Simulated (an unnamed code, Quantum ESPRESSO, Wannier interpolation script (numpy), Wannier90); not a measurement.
# NiPt: anisotropy of the anomalous Hall effect, part 2 of 2

The moments of NiPt are set along different axes. Does the Hall vector follow them, and does its size change?

unnamed code; PBE, plane waves, spinors with spin–orbit coupling; Wannier interpolation.

So far. Step 4 (Berry-phase sums): On the meshes from coarse to fine the spin Hall component z:xy at 300 K reads 1737, 1727 and 1723 (hbar/e) S/cm. The last step changes it by under 1 %, so at the Fermi energy the sum has settled for this model. Step 5 (Self-consistent run, the unnamed code): The run ends ferromagnetic, in the typed pattern.

### Step 6. Wannier functions

Level of this step: PBE plane-wave DFT on spinors with spin-orbit coupling, norm-conserving fully relativistic potentials; Wannier functions (unnamed code).

The Wannier step is made anew for this run.

Trial orbitals: Ni 4s, Ni 4p, Ni 3d, Pt 6s, Pt 6p and Pt 5d (36 spinor functions). The windows are counted from the Fermi energy of the run before: outer to 44.7 eV above it, frozen to 3.0 eV.

File input.yaml:

```yaml
crystal:
  lattice:
    - [2.7099397941, 0.0, 0.0]
    - [0.0, 2.7099397941, 0.0]
    - [0.0, 0.0, 3.57832]
  atoms:
    - { symbol: Ni, position: [0.5, 0.5, 0.5], spin: 1.0, spin_axis: [1.0, 0.0, 0.0] }
    - { symbol: Pt, position: [0.0, 0.0, 0.0] }
kpoints:
  mp_grid: { grid: [8, 8, 6] }
scf:
  occupations: { method: fermi_dirac, width: 0.05 }
  n_extra_bands: 18
  max_iter: 120
hamiltonian:
  xc: pbe
  pseudopotentials: { kind: nc_fr }
magnetization:
  noncollinear: true
  spin_orbit: true
basis:
  ecutwfc: 1070.0
checkpoint:
  read: ck
  post_process_only: true
output:
  wannier:
    kmesh: [5, 5, 4]
    projections:
      - { species: Ni, l: s, shell: 4 }
      - { species: Ni, l: p, shell: 4 }
      - { species: Ni, l: d, shell: 3 }
      - { species: Pt, l: s, shell: 6 }
      - { species: Pt, l: p, shell: 6 }
      - { species: Pt, l: d, shell: 5 }
    seedname: w
    disentanglement:
      window: [11.32, 65.88]
      frozen_window: [11.32, 24.19]
      conv_tol: 1.0e-07
      mix: 1.0
    minimise: true
    conv_tol: 1.0e-05
    max_iter: 1500
    write_tb: true
    ahc: { kmesh: [20, 20, 16], sigma_tolerance_s_per_cm: 50.0 }
```

Run with:

```console
> dft run input.yaml --threads 2 --pin off --max-ram 6144MiB --backend cpu --events-out ev --progress --plain --runs-dir out
```

Numbers of over 12 decimals in the logs are rounded to 6 here.

The log of the run:

```text
[...]
Ni: the file doesn't list 4p, so it is added from the neutral free atom
Pt: the file doesn't list 6p, so it is added from the neutral free atom
[...]
Crystal: 2 atoms, lattice volume = 26.278 Å³
Basis set: ecut = 1070 eV, 2059 PW (Γ)
Bands: 54, of which v1, the nominal top of the filled ones, is band 36 counted from 1 (35 counted from 0)
Symmetry: 4 space group operations + 4 with time reversal
[...]
WARN: <dir> 872 periodic images of 872 elements of H(R) lie 4.88e-4 to 1.95e-3 Å beyond their element's nearest image, near the 9.77e-4 Å window within which an element is shared among its images; whether they share it moves the interpolated H(k) by 4.6e-2 eV (Frobenius norm, root mean square over the Brillouin zone); at the model's own mesh points H(k) does not change
[key lines of the parts left out:]
Magnetization: |M| = 1.0272 μB,  M = (+1.0272, +0.0000, +0.0000) μB
Free energy (F): -8124.935301 eV
Fermi energy:    21.194948 eV
```

Wall time 5.2 min (2 threads of Arm Neoverse V1, shared host); peak memory 1.3 GiB.

Read from the output:

```yaml
gauge_invariant_spread: 23.60 Å²
total_spread: 29.53 Å²
line_searches_of_the_spread: 36
subspace_iterations: 98
mean_miss_of_frozen_states_between_mesh_points: 0.005762 eV
```

The run warns that some states missed the solver's threshold; the test on the path below shows whether that reached the model.

### Step 7. Sums over the zone

The script again builds its own model from the overlaps and sums it.

File berry.in:

```
seed = w
model = projections
fermi_energy = 21.19495
temperature = 300
threads = 2
electrons = 20
moments = 0.707 0.000 -0.000  0.294 -0.000 0.000
meshes = 15 15 12  30 30 24  45 45 36
reduce_mesh = true
outer_window = 11.32 65.05
frozen_window = 11.32 24.19
subspace_iterations = 15
spread_steps = 150
start = atomic
broadening = 0.2
plane = -0.5 -0.0 -0.5  1 0 0  0 0 1
plane_points = 61
node_window = 0.2
node_mesh = 14
tight_binding_limit = true
bands_file = bands.tsv
path = 0 0 0  0 0.5 0  0.5 0.5 0  0 0 0  0 0 0.5  0 0.5 0.5
check_window = 1.5
```

Run with:

```console
> python berry.py berry.in
```

The log of the run:

```text
Wannier interpolation of Berry-phase quantities

 bands 86, functions 36, k-points 100 (5 5 4), neighbours 6
 states in the outer window: 62 to 69; frozen: 20 to 24
 subspace: Omega_I = 23.7409 A^2 after 15 iterations; least singular value of the projections 6.58e-02; spread descent 58 steps; share on the trial orbitals 0.9894
 total spread 38.3883 A^2
   n      centre (A)                     spread (A^2)
   1    1.3549    1.3550    1.7892     1.3101
   2    1.3550    1.3549    1.7892     1.3101
   3    1.3550    1.3550    1.7891     1.5996
   4    1.3550    1.3550    1.7891     1.5996
   5    1.3551    1.3550    1.7892     1.5388
   6    1.3550    1.3550    1.7892     1.5388
[...]
sums are averaged over 8 operations of the point group (4 with time reversal)
 Fermi level of the model for 20 electrons at 300 K: 21.1954 eV (+0 meV from the typed one)

 bands on the path within 1.5 eV of the Fermi level: miss against the run's own, r.m.s. 19.0 meV, largest 158 meV (1423 levels)
 model ready after 17 s

 anomalous Hall conductivity at the Fermi level (S/cm)
   mesh            T = 0: yz          zx          xy    |  T: yz          zx          xy       seconds   points summed
   15   15   12        868.8         0.0         0.0  |       630.3         0.0         0.0       4.2      2700
   30   30   24        862.7         0.0         0.0  |      1049.0         0.0         0.0       9.3      6400
   45   45   36        923.5         0.0         0.0  |       555.1         0.0         0.0      18.4     12500
 mesh 15 15 12: spin Hall z:xy x:yz y:zx    2332.1    1766.1    2630.8; orbital    1952.8    -426.4    1122.3; Nernst  -5.991   0.000   0.000
 mesh 30 30 24: spin Hall z:xy x:yz y:zx    2083.5    1911.2    2671.3; orbital    1312.7     437.1    1250.6; Nernst  -7.994   0.000   0.000
 mesh 45 45 36: spin Hall z:xy x:yz y:zx    2001.8    1889.1    2487.2; orbital    1015.6     164.8    1386.0; Nernst -14.600   0.000   0.000
 without the off-diagonal position elements, mesh 30 30 24, at T:      1052.2         0.0         0.0
 largest part removed by the averaging on the shifted mesh 15 15 12 (noise of model and mesh): ahc 39, shc 64, ohc 177

 at the Fermi level, T = 300 K: states below 19.999, density of states 3.055 /eV a cell
 anomalous Nernst conductivity yz zx xy (A/(m K)):   -14.600     0.000     0.000
 plasma energies xx yy zz (eV):    5.683    5.712    5.084
 spin moment of the model (muB):    0.998    0.000    0.000
 orbital moment about the atoms (muB):   0.0878   0.0000   0.0000
 spin Hall conductivity ((hbar/e) S/cm); rows current, columns field
   x         0.0        0.0        0.0
             0.0        0.0     1889.1
             0.0    -1795.3        0.0
   y         0.0        0.0    -1012.9
             0.0        0.0        0.0
          2487.2        0.0        0.0
   z         0.0     2001.8        0.0
         -1568.6        0.0        0.0
             0.0        0.0        0.0
 orbital (atom-centred) Hall conductivity ((hbar/e) S/cm); rows current, columns field
   x         0.0        0.0        0.0
             0.0        0.0      164.8
             0.0     -607.4        0.0
   y         0.0        0.0     -660.2
             0.0        0.0        0.0
          1386.0        0.0        0.0
   z         0.0     1015.6        0.0
          -526.6        0.0        0.0
             0.0        0.0        0.0
[...]
curvature map on 61 x 61 points: largest |Omega| x y z (A^2)     1214.7        0.0      992.2

 touching points of neighbouring bands within 0.2 eV: 40 found (7 s; the search isn't exhaustive)
    k (fractional)              lower band  E-EF (eV)  Chern number
   0.0000   0.3678   0.1586       21       0.034 line or unresolved
   0.4409   0.0000  -0.2067       20      -0.046       -1
  -0.3554   0.4379  -0.2825       18      -0.085 line or unresolved
  -0.3554   0.4379   0.2825       18      -0.085 line or unresolved
  -0.5000  -0.4150   0.0889       17       0.144 line or unresolved
  -0.5000  -0.3329  -0.0614       17      -0.151 line or unresolved
  -0.5000   0.4224  -0.1880       17       0.003 line or unresolved
   0.3321  -0.5000   0.5000       18      -0.140 line or unresolved
   0.0322   0.4933   0.5000       18      -0.175       -1
  -0.5000   0.0158  -0.4939       19      -0.084 line or unresolved
   0.3554   0.4379   0.2825       18      -0.085 line or unresolved
   0.5000   0.4587   0.2270       17      -0.024 line or unresolved
  -0.5000  -0.0021  -0.4295       18      -0.164 line or unresolved
  -0.5000   0.3871   0.0782       17       0.045 line or unresolved
   0.5000  -0.4146  -0.1114       17       0.110 line or unresolved
   0.0000  -0.3422   0.0890       21      -0.060 line or unresolved
  -0.3457   0.5000   0.1724       18       0.051       -1
  -0.4409   0.0000   0.2067       20      -0.046       +1
   0.0000  -0.3183  -0.3554       20      -0.191 line or unresolved
   0.3554   0.4379  -0.2825       18      -0.085 line or unresolved
  -0.4162  -0.5000   0.0000       15      -0.091       -1
   0.0000   0.3829  -0.3418       20      -0.089 line or unresolved
   0.0000  -0.4021   0.3495       20      -0.026 line or unresolved
   0.0000  -0.3268  -0.0069       21      -0.117 line or unresolved
   0.3554  -0.4379   0.2825       18      -0.085 line or unresolved
   0.3554  -0.4379  -0.2825       18      -0.085 line or unresolved
  -0.3457   0.5000  -0.1724       18       0.051       -1
   0.5000   0.3860  -0.0780       17       0.041 line or unresolved
  -0.3554  -0.4379  -0.2825       18      -0.085 line or unresolved
  -0.2790   0.0222   0.4568       21       0.134       -1
   0.3457   0.5000   0.1724       18       0.051       +1
   0.0000   0.3277  -0.0214       21      -0.114 line or unresolved
  -0.3554  -0.4379   0.2825       18      -0.085 line or unresolved
   0.3049  -0.4166   0.0000       18      -0.115       -1
   0.3457   0.5000  -0.1724       18       0.051       +1
  -0.4251  -0.5000   0.0000       16      -0.003       +1
   0.3806   0.3688   0.0000       18      -0.133       -1
  -0.3321  -0.5000   0.5000       18      -0.140 line or unresolved
  -0.5000   0.0039   0.4317       18      -0.164 line or unresolved
   0.0000  -0.3479  -0.1063       21      -0.039 line or unresolved

 done after 69 s
```

The job ended after 69 s (2 threads; peak memory 0.43 GiB; 1.9 min of CPU time).

The model follows the run's bands within 1.5 eV of the Fermi energy to 19 meV r.m.s. and 158 meV at worst, inside the 50 and 400 meV that were set as limits.

On the meshes from coarse to fine the Hall conductivity along the spin axis at 300 K reads 630, 1049 and 555 S/cm. The last step changes it by about 89 %, so the sum is not converged.

On the meshes from coarse to fine the spin Hall component x:yz at 300 K reads 1766, 1911 and 1889 (hbar/e) S/cm. The last step changes it by about 1 %, so at the Fermi energy the sum has settled for this model.

T = 300 K, mesh [45, 45, 36]. Table of anomalous Hall conductivity, yz by shift of the Fermi energy, zero at the neutral filling:

| shift of the Fermi energy (eV) | anomalous Hall conductivity, yz (S/cm) |
| --- | --- |
| -1.50 | 1163 |
| -1.35 | 1048 |
| -1.20 | 769 |
| -1.05 | 174 |
| -0.95 | -513 |
| -0.80 | -1475 |
| -0.65 | -1547 |
| -0.50 | -1290 |
| -0.35 | -1403 |
| -0.20 | -880 |
| -0.05 | -822 |
| 0.00 | 555 |
| 0.05 | 1174 |
| 0.20 | 884 |
| 0.35 | 1153 |
| 0.50 | 1333 |
| 0.65 | 998 |
| 0.80 | 516 |
| 0.95 | 308 |
| 1.05 | 243 |
| 1.20 | 180 |
| 1.35 | 157 |
| 1.50 | 117 |

T = 300 K, mesh [45, 45, 36]. Spin Hall conductivity, x:yz against shift of the Fermi energy, zero at the neutral filling:

shift of the Fermi energy (eV), spin Hall conductivity, x:yz ((hbar/e) S/cm) and a bar from the least value:
```
    -1.50         14 ######
    -1.40       -384 #
    -1.35       -440 
    -1.25       -319 ##
    -1.20       -270 ##
    -1.10         80 #######
    -1.00        496 ############
    -0.95        687 ###############
    -0.85       1020 ###################
    -0.75       1079 ####################
    -0.70       1006 ###################
    -0.60        882 #################
    -0.55        919 ##################
    -0.45       1043 ###################
    -0.35       1177 #####################
    -0.30       1237 ######################
    -0.20       1288 ######################
    -0.10       1567 ##########################
    -0.05       1809 #############################
     0.00       1889 ##############################
     0.05       1761 ############################
     0.10       1558 ##########################
     0.20       1325 #######################
     0.30       1434 ########################
     0.35       1442 ########################
     0.45       1272 ######################
     0.55       1134 ####################
     0.60       1021 ###################
     0.70        799 ################
     0.75        733 ###############
     0.85        626 ##############
     0.95        540 #############
     1.00        504 ############
     1.10        440 ###########
     1.20        416 ###########
     1.25        406 ###########
     1.35        382 ###########
     1.40        379 ###########
     1.50        352 ##########
```

### Step 8. Trends

| run | Hall conductivity along the spin axis (S/cm) | miss along the path near the Fermi energy, r.m.s. (eV) | Hall vector (S/cm) |
| --- | --- | --- | --- |
| spin along (0.00, 0.00, 1.00) | 1217 | 0.0191 | (0, 0, 1217) |
| spin along (1.00, 0.00, 0.00) | 555 | 0.0190 | (555, 0, 0) |

### Step 9. Summary of results

```json
{"Hall conductivity along the spin axis, spin along (0.00, 0.00, 1.00)": "1217 S/cm", "Hall conductivity along the spin axis, spin along (1.00, 0.00, 0.00)": "555 S/cm, in doubt"}
```

**Reading.** The part along the spin axis is 1217 and 555 S/cm for the axes in turn, a spread of 54 % of the largest, against a last mesh step of up to 494 S/cm. In doubt for spin along (1.00, 0.00, 0.00): the Hall value (not converged in the mesh). The key l_leaves_out is set in some of the runs alone, so the orbital Hall values in their logs rest on different operators. Some of the Wannier steps also ran the program's own minimisation, which adds to their cost and isn't used in the sums. The free energy is lowest for spin along (0.00, 0.00, 1.00), by 0.51 meV a cell; on these meshes that difference is a rough guide at best. Only the intrinsic part is computed; wherever there are carriers, scattering adds side-jump and skew parts of either sign. The typed magnetic state was kept; it was not shown to be the lowest, and a real sample may order otherwise. The cell comes from a database of computed structures and need not be a phase that has been made.

[Logs and program files are shortened in this print: banners, set-up blocks, solver, clock and traceback lines can be left out without a mark of their own.]

[Logs are printed without paths, hosts, clocks, repeated set-up lines and the standing remarks that a program may print on its own settings, such as how far it seeks lower states.]

[Hosts, paths, dates, database ids (printed as entryN), source tags and the programs' standing remarks are cut or masked in the printed files.]

[Where a cell is said to come from a database of computed structures, the database is the Materials Project.]

[Lattice constants of own cells that a recipe calls measured were typed without a cited source.]

[This study's Quantum ESPRESSO runs used version 7.5.]
